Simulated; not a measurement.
## Charge state +4 of Si_i (6-fold void) in Si3N4 (P6_3/m)

One charge state (+4) of a self-interstitial in Si3N4 (P6_3/m), run in a cell of 126 host atoms with 1 Si put in.

Calculated with an electronic-structure code; plane-wave PAW DFT, PBEsol; relaxation and single points of a defect supercell at fixed charge in a uniform background.

## 1. The starting structure

The cell holds 127 atoms: 55 Si and 72 N. Its edges and angles: a = 13.206 Å, b = 13.206 Å, c = 8.731 Å, α = 90.0°, β = 90.0°, γ = 120.0°. It derives from Si3N4 (space group P6_3/m). Nearest the centre at fractional (0.000, 1.000, 0.667): Si127 at 0.00 Å, N117 at 2.52 Å, N121 at 2.52 Å, N112 at 2.52 Å, N76 at 2.52 Å, N69 at 2.52 Å, N84 at 2.52 Å, Si102 at 2.79 Å. The cell carries charge +4.

Screening for the image-charge correction: ε∞ = (4.29, 4.29, 4.37), ε0 = (8.29, 8.29, 8.25), from a response run on this crystal (DFPT, PBEsol) at that run's own cell.

The cell's shortest repeat is 8.7 Å.

## 2. Relaxation, PBEsol

Random displacements of about 0.05 Å break the site symmetry at the start, so that the relaxation can reach a distorted minimum if there is one. Forces are taken at one point at (¼, ¼, ¼). The cell holds 4 electrons fewer than the neutral one, with a uniform background that keeps it neutral on the whole.

A first try with fixed occupations did not converge (80 cycles in all, 1.8 min). This run has a Fermi–Dirac width of 0.01 eV.

qp4.relax_smeared/input.yaml

```yaml
crystal:
  lattice:
    - [11.43668588, 6.60297367, 0.0]
    - [-11.43668588, 6.60297367, 0.0]
    - [0.0, 0.0, 8.73076733]
  atoms:
    - { symbol: Si, position: [0.01950046, 0.80655545, 0.25] }
    - { symbol: Si, position: [0.3528338, 0.47322211, 0.25] }
    - { symbol: Si, position: [0.68616713, 0.13988878, 0.25] }
    - { symbol: Si, position: [0.21294502, 0.01950046, 0.08333333] }
    - { symbol: Si, position: [0.54627835, 0.68616713, 0.08333333] }
    - { symbol: Si, position: [0.87961168, 0.3528338, 0.08333333] }
    - { symbol: Si, position: [0.13988878, 0.45372165, 0.08333333] }
    - { symbol: Si, position: [0.47322211, 0.12038832, 0.08333333] }
    - { symbol: Si, position: [0.80655545, 0.78705498, 0.08333333] }
    - { symbol: Si, position: [0.19344455, 0.21294502, 0.25] }
    - { symbol: Si, position: [0.52677789, 0.87961168, 0.25] }
    - { symbol: Si, position: [0.86011122, 0.54627835, 0.25] }
    - { symbol: Si, position: [0.12038832, 0.6471662, 0.25] }
    - { symbol: Si, position: [0.45372165, 0.31383287, 0.25] }
    - { symbol: Si, position: [0.78705498, 0.98049954, 0.25] }
    - { symbol: Si, position: [0.31383287, 0.86011122, 0.08333333] }
    - { symbol: Si, position: [0.6471662, 0.52677789, 0.08333333] }
    - { symbol: Si, position: [0.98049954, 0.19344455, 0.08333333] }
    - { symbol: "N", position: [0.0, 0.66666667, 0.25] }
    - { symbol: "N", position: [0.33333333, 0.33333333, 0.25] }
    - { symbol: "N", position: [0.66666667, 0.0, 0.25] }
    - { symbol: "N", position: [0.0, 0.33333333, 0.08333333] }
    - { symbol: "N", position: [0.33333333, 0.0, 0.08333333] }
    - { symbol: "N", position: [0.66666667, 0.66666667, 0.08333333] }
    - { symbol: "N", position: [0.21345843, 0.45653274, 0.25] }
    - { symbol: "N", position: [0.54679176, 0.12319941, 0.25] }
    - { symbol: "N", position: [0.8801251, 0.78986608, 0.25] }
    - { symbol: "N", position: [0.09025902, 0.8801251, 0.08333333] }
    - { symbol: "N", position: [0.42359235, 0.54679176, 0.08333333] }
    - { symbol: "N", position: [0.75692569, 0.21345843, 0.08333333] }
    - { symbol: "N", position: [0.12319941, 0.57640765, 0.08333333] }
    - { symbol: "N", position: [0.45653274, 0.24307431, 0.08333333] }
    - { symbol: "N", position: [0.78986608, 0.90974098, 0.08333333] }
    - { symbol: "N", position: [0.21013392, 0.09025902, 0.25] }
    - { symbol: "N", position: [0.54346726, 0.75692569, 0.25] }
    - { symbol: "N", position: [0.87680059, 0.42359235, 0.25] }
    - { symbol: "N", position: [0.1198749, 0.21013392, 0.08333333] }
    - { symbol: "N", position: [0.45320824, 0.87680059, 0.08333333] }
    - { symbol: "N", position: [0.78654157, 0.54346726, 0.08333333] }
    - { symbol: "N", position: [0.24307431, 0.78654157, 0.25] }
    - { symbol: "N", position: [0.57640765, 0.45320824, 0.25] }
    - { symbol: "N", position: [0.90974098, 0.1198749, 0.25] }
    - { symbol: Si, position: [0.01950046, 0.80655545, 0.58333333] }
    - { symbol: Si, position: [0.3528338, 0.47322211, 0.58333333] }
    - { symbol: Si, position: [0.68616713, 0.13988878, 0.58333333] }
    - { symbol: Si, position: [0.21294502, 0.01950046, 0.41666667] }
    - { symbol: Si, position: [0.54627835, 0.68616713, 0.41666667] }
    - { symbol: Si, position: [0.87961168, 0.3528338, 0.41666667] }
    - { symbol: Si, position: [0.13988878, 0.45372165, 0.41666667] }
    - { symbol: Si, position: [0.47322211, 0.12038832, 0.41666667] }
    - { symbol: Si, position: [0.80655545, 0.78705498, 0.41666667] }
    - { symbol: Si, position: [0.19344455, 0.21294502, 0.58333333] }
    - { symbol: Si, position: [0.52677789, 0.87961168, 0.58333333] }
    - { symbol: Si, position: [0.86011122, 0.54627835, 0.58333333] }
    - { symbol: Si, position: [0.12038832, 0.6471662, 0.58333333] }
    - { symbol: Si, position: [0.45372165, 0.31383287, 0.58333333] }
    - { symbol: Si, position: [0.78705498, 0.98049954, 0.58333333] }
    - { symbol: Si, position: [0.31383287, 0.86011122, 0.41666667] }
    - { symbol: Si, position: [0.6471662, 0.52677789, 0.41666667] }
    - { symbol: Si, position: [0.98049954, 0.19344455, 0.41666667] }
    - { symbol: "N", position: [0.0, 0.66666667, 0.58333333] }
    - { symbol: "N", position: [0.33333333, 0.33333333, 0.58333333] }
    - { symbol: "N", position: [0.66666667, 0.0, 0.58333333] }
    - { symbol: "N", position: [0.0, 0.33333333, 0.41666667] }
    - { symbol: "N", position: [0.33333333, 0.0, 0.41666667] }
    - { symbol: "N", position: [0.66666667, 0.66666667, 0.41666667] }
    - { symbol: "N", position: [0.21345843, 0.45653274, 0.58333333] }
    - { symbol: "N", position: [0.54679176, 0.12319941, 0.58333333] }
    - { symbol: "N", position: [0.8801251, 0.78986608, 0.58333333] }
    - { symbol: "N", position: [0.09025902, 0.8801251, 0.41666667] }
    - { symbol: "N", position: [0.42359235, 0.54679176, 0.41666667] }
    - { symbol: "N", position: [0.75692569, 0.21345843, 0.41666667] }
    - { symbol: "N", position: [0.12319941, 0.57640765, 0.41666667] }
    - { symbol: "N", position: [0.45653274, 0.24307431, 0.41666667] }
    - { symbol: "N", position: [0.78986608, 0.90974098, 0.41666667] }
    - { symbol: "N", position: [0.21013392, 0.09025902, 0.58333333] }
    - { symbol: "N", position: [0.54346726, 0.75692569, 0.58333333] }
    - { symbol: "N", position: [0.87680059, 0.42359235, 0.58333333] }
    - { symbol: "N", position: [0.1198749, 0.21013392, 0.41666667] }
    - { symbol: "N", position: [0.45320824, 0.87680059, 0.41666667] }
    - { symbol: "N", position: [0.78654157, 0.54346726, 0.41666667] }
    - { symbol: "N", position: [0.24307431, 0.78654157, 0.58333333] }
    - { symbol: "N", position: [0.57640765, 0.45320824, 0.58333333] }
    - { symbol: "N", position: [0.90974098, 0.1198749, 0.58333333] }
    - { symbol: Si, position: [0.01950046, 0.80655545, 0.91666667] }
    - { symbol: Si, position: [0.3528338, 0.47322211, 0.91666667] }
    - { symbol: Si, position: [0.68616713, 0.13988878, 0.91666667] }
    - { symbol: Si, position: [0.21294502, 0.01950046, 0.75] }
    - { symbol: Si, position: [0.54627835, 0.68616713, 0.75] }
    - { symbol: Si, position: [0.87961168, 0.3528338, 0.75] }
    - { symbol: Si, position: [0.13988878, 0.45372165, 0.75] }
    - { symbol: Si, position: [0.47322211, 0.12038832, 0.75] }
    - { symbol: Si, position: [0.80655545, 0.78705498, 0.75] }
    - { symbol: Si, position: [0.19344455, 0.21294502, 0.91666667] }
    - { symbol: Si, position: [0.52677789, 0.87961168, 0.91666667] }
    - { symbol: Si, position: [0.86011122, 0.54627835, 0.91666667] }
    - { symbol: Si, position: [0.12038832, 0.6471662, 0.91666667] }
    - { symbol: Si, position: [0.45372165, 0.31383287, 0.91666667] }
    - { symbol: Si, position: [0.78705498, 0.98049954, 0.91666667] }
    - { symbol: Si, position: [0.31383287, 0.86011122, 0.75] }
    - { symbol: Si, position: [0.6471662, 0.52677789, 0.75] }
    - { symbol: Si, position: [0.98049954, 0.19344455, 0.75] }
    - { symbol: "N", position: [0.0, 0.66666667, 0.91666667] }
    - { symbol: "N", position: [0.33333333, 0.33333333, 0.91666667] }
    - { symbol: "N", position: [0.66666667, 0.0, 0.91666667] }
    - { symbol: "N", position: [0.0, 0.33333333, 0.75] }
    - { symbol: "N", position: [0.33333333, 0.0, 0.75] }
    - { symbol: "N", position: [0.66666667, 0.66666667, 0.75] }
    - { symbol: "N", position: [0.21345843, 0.45653274, 0.91666667] }
    - { symbol: "N", position: [0.54679176, 0.12319941, 0.91666667] }
    - { symbol: "N", position: [0.8801251, 0.78986608, 0.91666667] }
    - { symbol: "N", position: [0.09025902, 0.8801251, 0.75] }
    - { symbol: "N", position: [0.42359235, 0.54679176, 0.75] }
    - { symbol: "N", position: [0.75692569, 0.21345843, 0.75] }
    - { symbol: "N", position: [0.12319941, 0.57640765, 0.75] }
    - { symbol: "N", position: [0.45653274, 0.24307431, 0.75] }
    - { symbol: "N", position: [0.78986608, 0.90974098, 0.75] }
    - { symbol: "N", position: [0.21013392, 0.09025902, 0.91666667] }
    - { symbol: "N", position: [0.54346726, 0.75692569, 0.91666667] }
    - { symbol: "N", position: [0.87680059, 0.42359235, 0.91666667] }
    - { symbol: "N", position: [0.1198749, 0.21013392, 0.75] }
    - { symbol: "N", position: [0.45320824, 0.87680059, 0.75] }
    - { symbol: "N", position: [0.78654157, 0.54346726, 0.75] }
    - { symbol: "N", position: [0.24307431, 0.78654157, 0.91666667] }
    - { symbol: "N", position: [0.57640765, 0.45320824, 0.91666667] }
    - { symbol: "N", position: [0.90974098, 0.1198749, 0.91666667] }
    - { symbol: Si, position: [0.0, 1.0, 0.666667] }
  host:
    repeats: [1, 1, 3]
    atoms:
      - { symbol: Si, position: [0.01950046, 0.80655545, 0.75] }
      - { symbol: Si, position: [0.3528338, 0.47322211, 0.75] }
      # ... 40 more atoms of the perfect host
total_charge: 4
basis:
  ecutwfc: 420
  xc_grid: 2
hamiltonian:
  xc: pbesol
  pseudopotentials: { kind: paw, paw: { folder: soft_1 }, xc_functional: pbe }
kpoints:
  mp_grid: { grid: [1, 1, 1], shift: [0.25, 0.25, 0.25] }
scf:
  occupations: { method: fermi_dirac, width: 0.01 }
  max_iter: 80
output:
  forces: true
  charged_corrections:
    epsilon: [4.29, 4.29, 4.37]
    static_epsilon: [8.29, 8.29, 8.25]
    defect_position: [0.0, 1.0, 0.666667]
relax:
  f_tol: 0.02
  max_steps: 80
  random_displacement: { amplitude: 0.05, seed: 1160 }
checkpoint:
  write: "../qp4.relax_smeared.run"
  compress: false
  write_wavefunctions: true
  write_every: 100000
```

The run is started by

```sh
> dft run input.yaml --threads 4 --pin off --max-ram 15073MiB --backend cpu --events-out ev --progress --plain --runs-dir out
```

Numbers of over 12 decimals in the logs are rounded to 6 here.

Log:

```text
[... repeated set-up lines and file paths are left out, and long positions are rounded to six places ...]
Engine: dft, aarch64-unknown-linux-gnu
Pseudopotentials: kind: paw
Pseudopotential: Si, paw, valence charge 4, recommended cutoff 420 eV (normal), soft_1/Si.paw
Pseudopotential: N, paw, valence charge 5, recommended cutoff 420 eV (normal), soft_1/N.paw
Functional definition: PBEsol
  exchange = pbesol_x
  correlation = pbesol_c
Crystal: 127 atoms, lattice volume = 1318.628 Å³
Basis set: ecut = 420 eV, 25805 PW (Γ), exchange–correlation on 180×180×120 points (8 copies of the dense FFT grid, shifted against one another)
Bands: 415, of which v1, the nominal top of the filled ones, is band 288 counted from 1 (287 counted from 0)
Symmetry: 1 space group operations
k-points: 1
Non-local potential: Si, projectors of the file, l = 0: 2, l = 1: 2, l = 2: 1
Non-local potential: N, projectors of the file, l = 0: 2, l = 1: 2, l = 2: 1
PAW form: soft (Blöchl's): semilocal exchange-correlation on the pseudo side does not see the compensation charge
PAW frozen core: Si, regenerated for the run's functional, and the local potential with it (the file was generated under x = pbe(κ = 0.804, μ = 0.219515), c = pbe(β = 0.066725))
PAW frozen core: N, regenerated for the run's functional, and the local potential with it (the file was generated under x = pbe(κ = 0.804, μ = 0.219515), c = pbe(β = 0.066725))
PAW one-centre angular grid: Si, 110 points (default); XC on 64 Gauss nodes
PAW one-centre angular grid: N, 110 points (default); XC on 64 Gauss nodes
Initial density: superposition of atomic densities (chi_scale 0.1, normalization cell, long waves kept (reshape's long-wave potential 0.21 eV rms))
Initial wavefunctions: pseudopotential atomic-orbital guess
Functional: x = pbesol(κ = 0.804, μ = 0.123457), c = pbesol(β = 0.046)
SCF iter   1: F=—  HF=-61717.993821 eV  |F-HF|=—  |Δ(HF+E_count)|=         —  Δρ=1.55e-1  dr2=3.50e2  ethr=3.10e-3  ⟨swp⟩=6.0  Hψ=1884  notcnv=0  defer=59
preconditioner: auto → Resta (q_TF=auto, 2.377 Å⁻¹)  ε∞=3.6  [insulator: Δε(μ)=0.604 eV  Ē_g=15.234 eV  σ=0.010 eV  W_gap=1.00  n_scr=282 (ndim 8)  ℏωp=24.5 eV  f_vac=0.007  D(μ)=0.00/eV (n_scr^D=0)  ε∞_Penn≈3.6]
SCF iter   2: F=—  HF=-61623.658001 eV  |F-HF|=—  |Δ(HF+E_count)|=    9.43e1  Δρ=5.58e-2  dr2=4.02e1  ethr=3.10e-3  ⟨swp⟩=4.0  Hψ=990  notcnv=0  defer=123
SCF iter   3: F=—  HF=-61613.213163 eV  |F-HF|=—  |Δ(HF+E_count)|=    1.04e1  Δρ=1.99e-2  dr2=3.78e0  ethr=3.10e-3  ⟨swp⟩=3.0  Hψ=704  notcnv=0  defer=120
SCF iter   4: F=—  HF=-61612.732572 eV  |F-HF|=—  |Δ(HF+E_count)|=   4.81e-1  Δρ=8.48e-3  dr2=1.48e0  ethr=6.56e-4  ⟨swp⟩=3.0  Hψ=520  notcnv=0  defer=120
SCF iter   5: F=—  HF=-61612.657553 eV  |F-HF|=—  |Δ(HF+E_count)|=   7.50e-2  Δρ=2.10e-3  dr2=7.42e-2  ethr=2.58e-4  ⟨swp⟩=1.0  Hψ=295  notcnv=0  defer=120
SCF iter   6: F=—  HF=-61612.677262 eV  |F-HF|=—  |Δ(HF+E_count)|=   1.97e-2  Δρ=9.76e-4  dr2=1.97e-2  ethr=1.29e-5  ⟨swp⟩=5.0  Hψ=594  notcnv=0  defer=120
SCF iter   7: F=—  HF=-61612.684533 eV  |F-HF|=—  |Δ(HF+E_count)|=   7.27e-3  Δρ=4.01e-4  dr2=3.13e-3  ethr=3.41e-6  ⟨swp⟩=2.0  Hψ=387  notcnv=0  defer=120
SCF iter   8: F=—  HF=-61612.685456 eV  |F-HF|=—  |Δ(HF+E_count)|=   9.23e-4  Δρ=1.47e-4  dr2=5.31e-4  ethr=5.43e-7  ⟨swp⟩=2.0  Hψ=500  notcnv=0  defer=120
SCF iter   9: F=—  HF=-61612.685721 eV  |F-HF|=—  |Δ(HF+E_count)|=   2.65e-4  Δρ=4.61e-5  dr2=3.75e-5  ethr=9.22e-8  ⟨swp⟩=2.0  Hψ=429  notcnv=0  defer=120
SCF iter  10: F=-61612.685742 eV  HF=-61612.685746 eV  |F-HF|=3.93e-6  |Δ(HF+E_count)|=   2.44e-5  Δρ=1.88e-5  dr2=5.65e-6  ethr=1.74e-9  ⟨swp⟩=4.0  Hψ=1258  notcnv=0
SCF 1 converged in 10 iterations: F = -61612.685742 eV  dr2 = 5.65e-6
  greatest PAW one-centre occupation: 0.815 electrons in one spin orbital (limit 2), on the Si atom at site 126 (counted from 0), in its partial waves of l = 0
relax step   1: F+E_penalty+E_count = -61612.68574174 eV  Δ(F+E_penalty+E_count) = +0.000e0 eV  max|allowed force component| = 3.275e0 eV/Å  Δτ_max = 0.0000 Å  (10 SCF iters, dr2 threshold 1.00e-5 eV, accepted)
[...]
relax step   2: F+E_penalty+E_count = -61615.86655753 eV  Δ(F+E_penalty+E_count) = -3.181e0 eV  max|allowed force component| = 1.926e0 eV/Å  Δτ_max = 0.1143 Å  (8 SCF iters, dr2 threshold 1.00e-4 eV, accepted)
relax step   3: F+E_penalty+E_count = -61617.46068558 eV  Δ(F+E_penalty+E_count) = -1.594e0 eV  max|allowed force component| = 2.696e-1 eV/Å  Δτ_max = 0.2000 Å  (9 SCF iters, dr2 threshold 1.00e-4 eV, accepted)
relax step   4: F+E_penalty+E_count = -61617.52160745 eV  Δ(F+E_penalty+E_count) = -6.092e-2 eV  max|allowed force component| = 2.628e-1 eV/Å  Δτ_max = 0.2000 Å  (13 SCF iters, dr2 threshold 4.54e-6 eV, accepted)
relax step   5: F+E_penalty+E_count = -61617.55894823 eV  Δ(F+E_penalty+E_count) = -3.734e-2 eV  max|allowed force component| = 3.740e-1 eV/Å  Δτ_max = 0.1583 Å  (17 SCF iters, dr2 threshold 4.32e-6 eV, accepted)
relax step   6: F+E_penalty+E_count = -61617.59927431 eV  Δ(F+E_penalty+E_count) = -4.033e-2 eV  max|allowed force component| = 2.180e-1 eV/Å  Δτ_max = 0.0459 Å  (15 SCF iters, dr2 threshold 1.00e-4 eV, accepted)
relax step   7: F+E_penalty+E_count = -61617.62381595 eV  Δ(F+E_penalty+E_count) = -2.454e-2 eV  max|allowed force component| = 5.472e-1 eV/Å  Δτ_max = 0.0949 Å  (13 SCF iters, dr2 threshold 1.62e-5 eV, accepted)
relax step   8: F+E_penalty+E_count = -61617.72928054 eV  Δ(F+E_penalty+E_count) = -1.055e-1 eV  max|allowed force component| = 3.756e-1 eV/Å  Δτ_max = 0.2000 Å  (6 SCF iters, dr2 threshold 1.00e-4 eV, accepted)
relax step   9: F+E_penalty+E_count = -61617.74014684 eV  Δ(F+E_penalty+E_count) = -1.087e-2 eV  max|allowed force component| = 5.395e-1 eV/Å  Δτ_max = 0.2000 Å  (6 SCF iters, dr2 threshold 6.65e-5 eV, accepted)
relax step  10: F+E_penalty+E_count = -61617.67656325 eV  Δ(F+E_penalty+E_count) = +6.358e-2 eV  max|allowed force component| = 5.556e-1 eV/Å  Δτ_max = 0.1235 Å  (7 SCF iters, dr2 threshold 1.00e-4 eV, rejected (line search))
relax step  11: F+E_penalty+E_count = -61617.81464790 eV  Δ(F+E_penalty+E_count) = -7.450e-2 eV  max|allowed force component| = 1.872e-1 eV/Å  Δτ_max = 0.0618 Å  (9 SCF iters, accepted)
relax step  12: F+E_penalty+E_count = -61617.82590121 eV  Δ(F+E_penalty+E_count) = -1.125e-2 eV  max|allowed force component| = 1.193e-1 eV/Å  Δτ_max = 0.1000 Å  (6 SCF iters, dr2 threshold 4.22e-6 eV, accepted)
relax step  13: F+E_penalty+E_count = -61617.83107445 eV  Δ(F+E_penalty+E_count) = -5.173e-3 eV  max|allowed force component| = 2.272e-2 eV/Å  Δτ_max = 0.0244 Å  (6 SCF iters, dr2 threshold 1.71e-6 eV, accepted)
[...]
relax step  14: F+E_penalty+E_count = -61617.83128002 eV  Δ(F+E_penalty+E_count) = -2.056e-4 eV  max|allowed force component| = 3.724e-3 eV/Å  Δτ_max = 0.0032 Å  (5 SCF iters, accepted)
NSCF: frozen V_eff on 1 k-points
the band table was solved once a step of the walk had ended and its energy, with any forces and stress, was formed, with the checks that follow a solve (1979 applications of the Hamiltonian). They found nothing against the state; [...]
SCF converged after 5 iterations
Free energy (F): -61617.831280 eV
Harris-Foulkes:  -61617.831280 eV  (|F-HF|=4.57e-8)
Internal energy: -61617.831280 eV  (E = F + TS)
E sigma→0 (E₀):  -61617.831280 eV
Fermi energy:    8.378798 eV
--- Per-component energies (eV) ---
  E_band       = 552.656805
  E_kinetic    = 11917.415990
  E_local      = -17945.012448  (includes V_loc(G=0)·N_el)
  E_nonlocal   = 3680.658430
  E_hartree    = 6308.513108
  E_xc         = -7387.854298
  E_vxc        = -8125.392827  (∫ρ·V_xc dr)
  E_paw        = -36285.430894  (= ΣΔE_a)
  E_vpaw       = -1592.107632  (= ΣTr[D̂ρ^β])
  E_aug_tail   = 0.064475  (compensation charges beyond the density's cutoff)
  E_ewald      = -21909.944596
  E_core_change = 3.758953  (= ΣΔE_core)
  E_smearing   = -0.000000  (= −TS)
  E_closure    = -0.000000  (closes the sum)
  E_deformation_potential = 65.874734  (in the stress; not in F)
  Σ components = -61617.831280   (vs F -61617.831280, Δ=0.00e0)
--- Forces (eV/Å), atoms counted from 1 ---
  atom   1  Si     0.00160243    -0.00137962     0.00002352
  atom   2  Si    -0.00038313     0.00041131    -0.00054145
  [... 66 atoms left out ...]
  atom  69  N     -0.00078506     0.00253701     0.00022341
  [... 6 atoms left out ...]
  atom  76  N     -0.00076752    -0.00047229    -0.00030902
  [... 7 atoms left out ...]
  atom  84  N      0.00305716     0.00054480     0.00115941
  [... 3 atoms left out ...]
  atom  88  Si     0.00195248     0.00309872     0.00342821
  [... 4 atoms left out ...]
  atom  93  Si     0.00103654    -0.00253600     0.00215128
  [... 8 atoms left out ...]
  atom 102  Si    -0.00283864    -0.00027017     0.00353274
  [... 9 atoms left out ...]
  atom 112  N     -0.00185233     0.00062740     0.00080714
  [... 4 atoms left out ...]
  atom 117  N      0.00135253     0.00241973     0.00037883
  [... 3 atoms left out ...]
  atom 121  N      0.00041416    -0.00189252    -0.00017761
  [... 5 atoms left out ...]
  atom 127  Si    -0.00051990    -0.00141028    -0.00077978
  max |Σ_I F_I| component: 2.87e-5 eV/Å
--- Charged-cell corrections in eV (Makov–Payne, q = +4.000 e, ε = [8.290, 8.290, 8.250]) ---
  F (periodic)     = -61617.831280  (uncorrected; the corrections below are reported, never added to it)
  E_corr1          = +3.492632  (monopole, q²α_M/2ε̄L, of the cell on which ε is isotropic)
  F Makov-Payne    = -61614.338648  (F + E_corr1; no measured alignment; for a localised charge, not one spread in a band: unchecked)
  no potential alignment in this run, which stands beside a crystal: run the host's input off dft write-host-input, and read the two finished runs by dft place-levels (neither reads a slab, a wire or a sheet, whose cell leaves a vacuum)
--- Band table (eV) ---
  k-point 0: bands = ["-10.2938", "-9.6865", "-9.6444", "-9.2638", [... 407 left out ...] "17.2492", "17.2672", "17.3165", "17.3185"]
--- Relaxed structure (14 steps of the walk, 13 accepted, 0 SCFs on fresh bases) ---
  F+E_penalty+E_count = -61617.83128002 eV   max|allowed force component| = 3.724e-3 eV/Å
  atoms:
    - { symbol: Si, position: [0.019905, 0.804350, 0.247696] }
    - { symbol: Si, position: [0.352854, 0.474436, 0.250055] }
    [... 66 atoms left out ...]
    - { symbol: N, position: [0.895790, 0.818228, 0.583774] }
    [... 6 atoms left out ...]
    - { symbol: N, position: [0.181504, 0.077114, 0.583822] }
    [... 7 atoms left out ...]
    - { symbol: N, position: [0.922825, 0.104215, 0.583774] }
    [... 3 atoms left out ...]
    - { symbol: Si, position: [0.219774, 0.024502, 0.755577] }
    [... 4 atoms left out ...]
    - { symbol: Si, position: [0.805065, 0.780177, 0.755511] }
    [... 8 atoms left out ...]
    - { symbol: Si, position: [0.975426, 0.194961, 0.755535] }
    [... 9 atoms left out ...]
    - { symbol: N, position: [0.077343, 0.895586, 0.749884] }
    [... 4 atoms left out ...]
    - { symbol: N, position: [0.818598, 0.922628, 0.749872] }
    [... 3 atoms left out ...]
    - { symbol: N, position: [0.104348, 0.181466, 0.749878] }
    [... 5 atoms left out ...]
    - { symbol: Si, position: [0.000233, 0.999968, 0.666859] }
```

It took 6.6 min on 4 threads of Arm Neoverse V2, shared host; peak memory 3 GiB.

(Part 1 of 2 ends here.)

[Logs are printed without paths, hosts, clocks, repeated set-up lines and the standing remarks that a program may print on its own settings, such as how far it seeks lower states.]

[Hosts, paths, dates, database ids (printed as entryN), source tags and the programs' standing remarks are cut or masked in the printed files.]

[A defect's name tells the site on which it was built; relaxed atoms can leave that site.]

[For some hosts the program warned that the k-mesh of the response run may be too coarse for force constants and the static dielectric constant; such warnings are not shown here.]
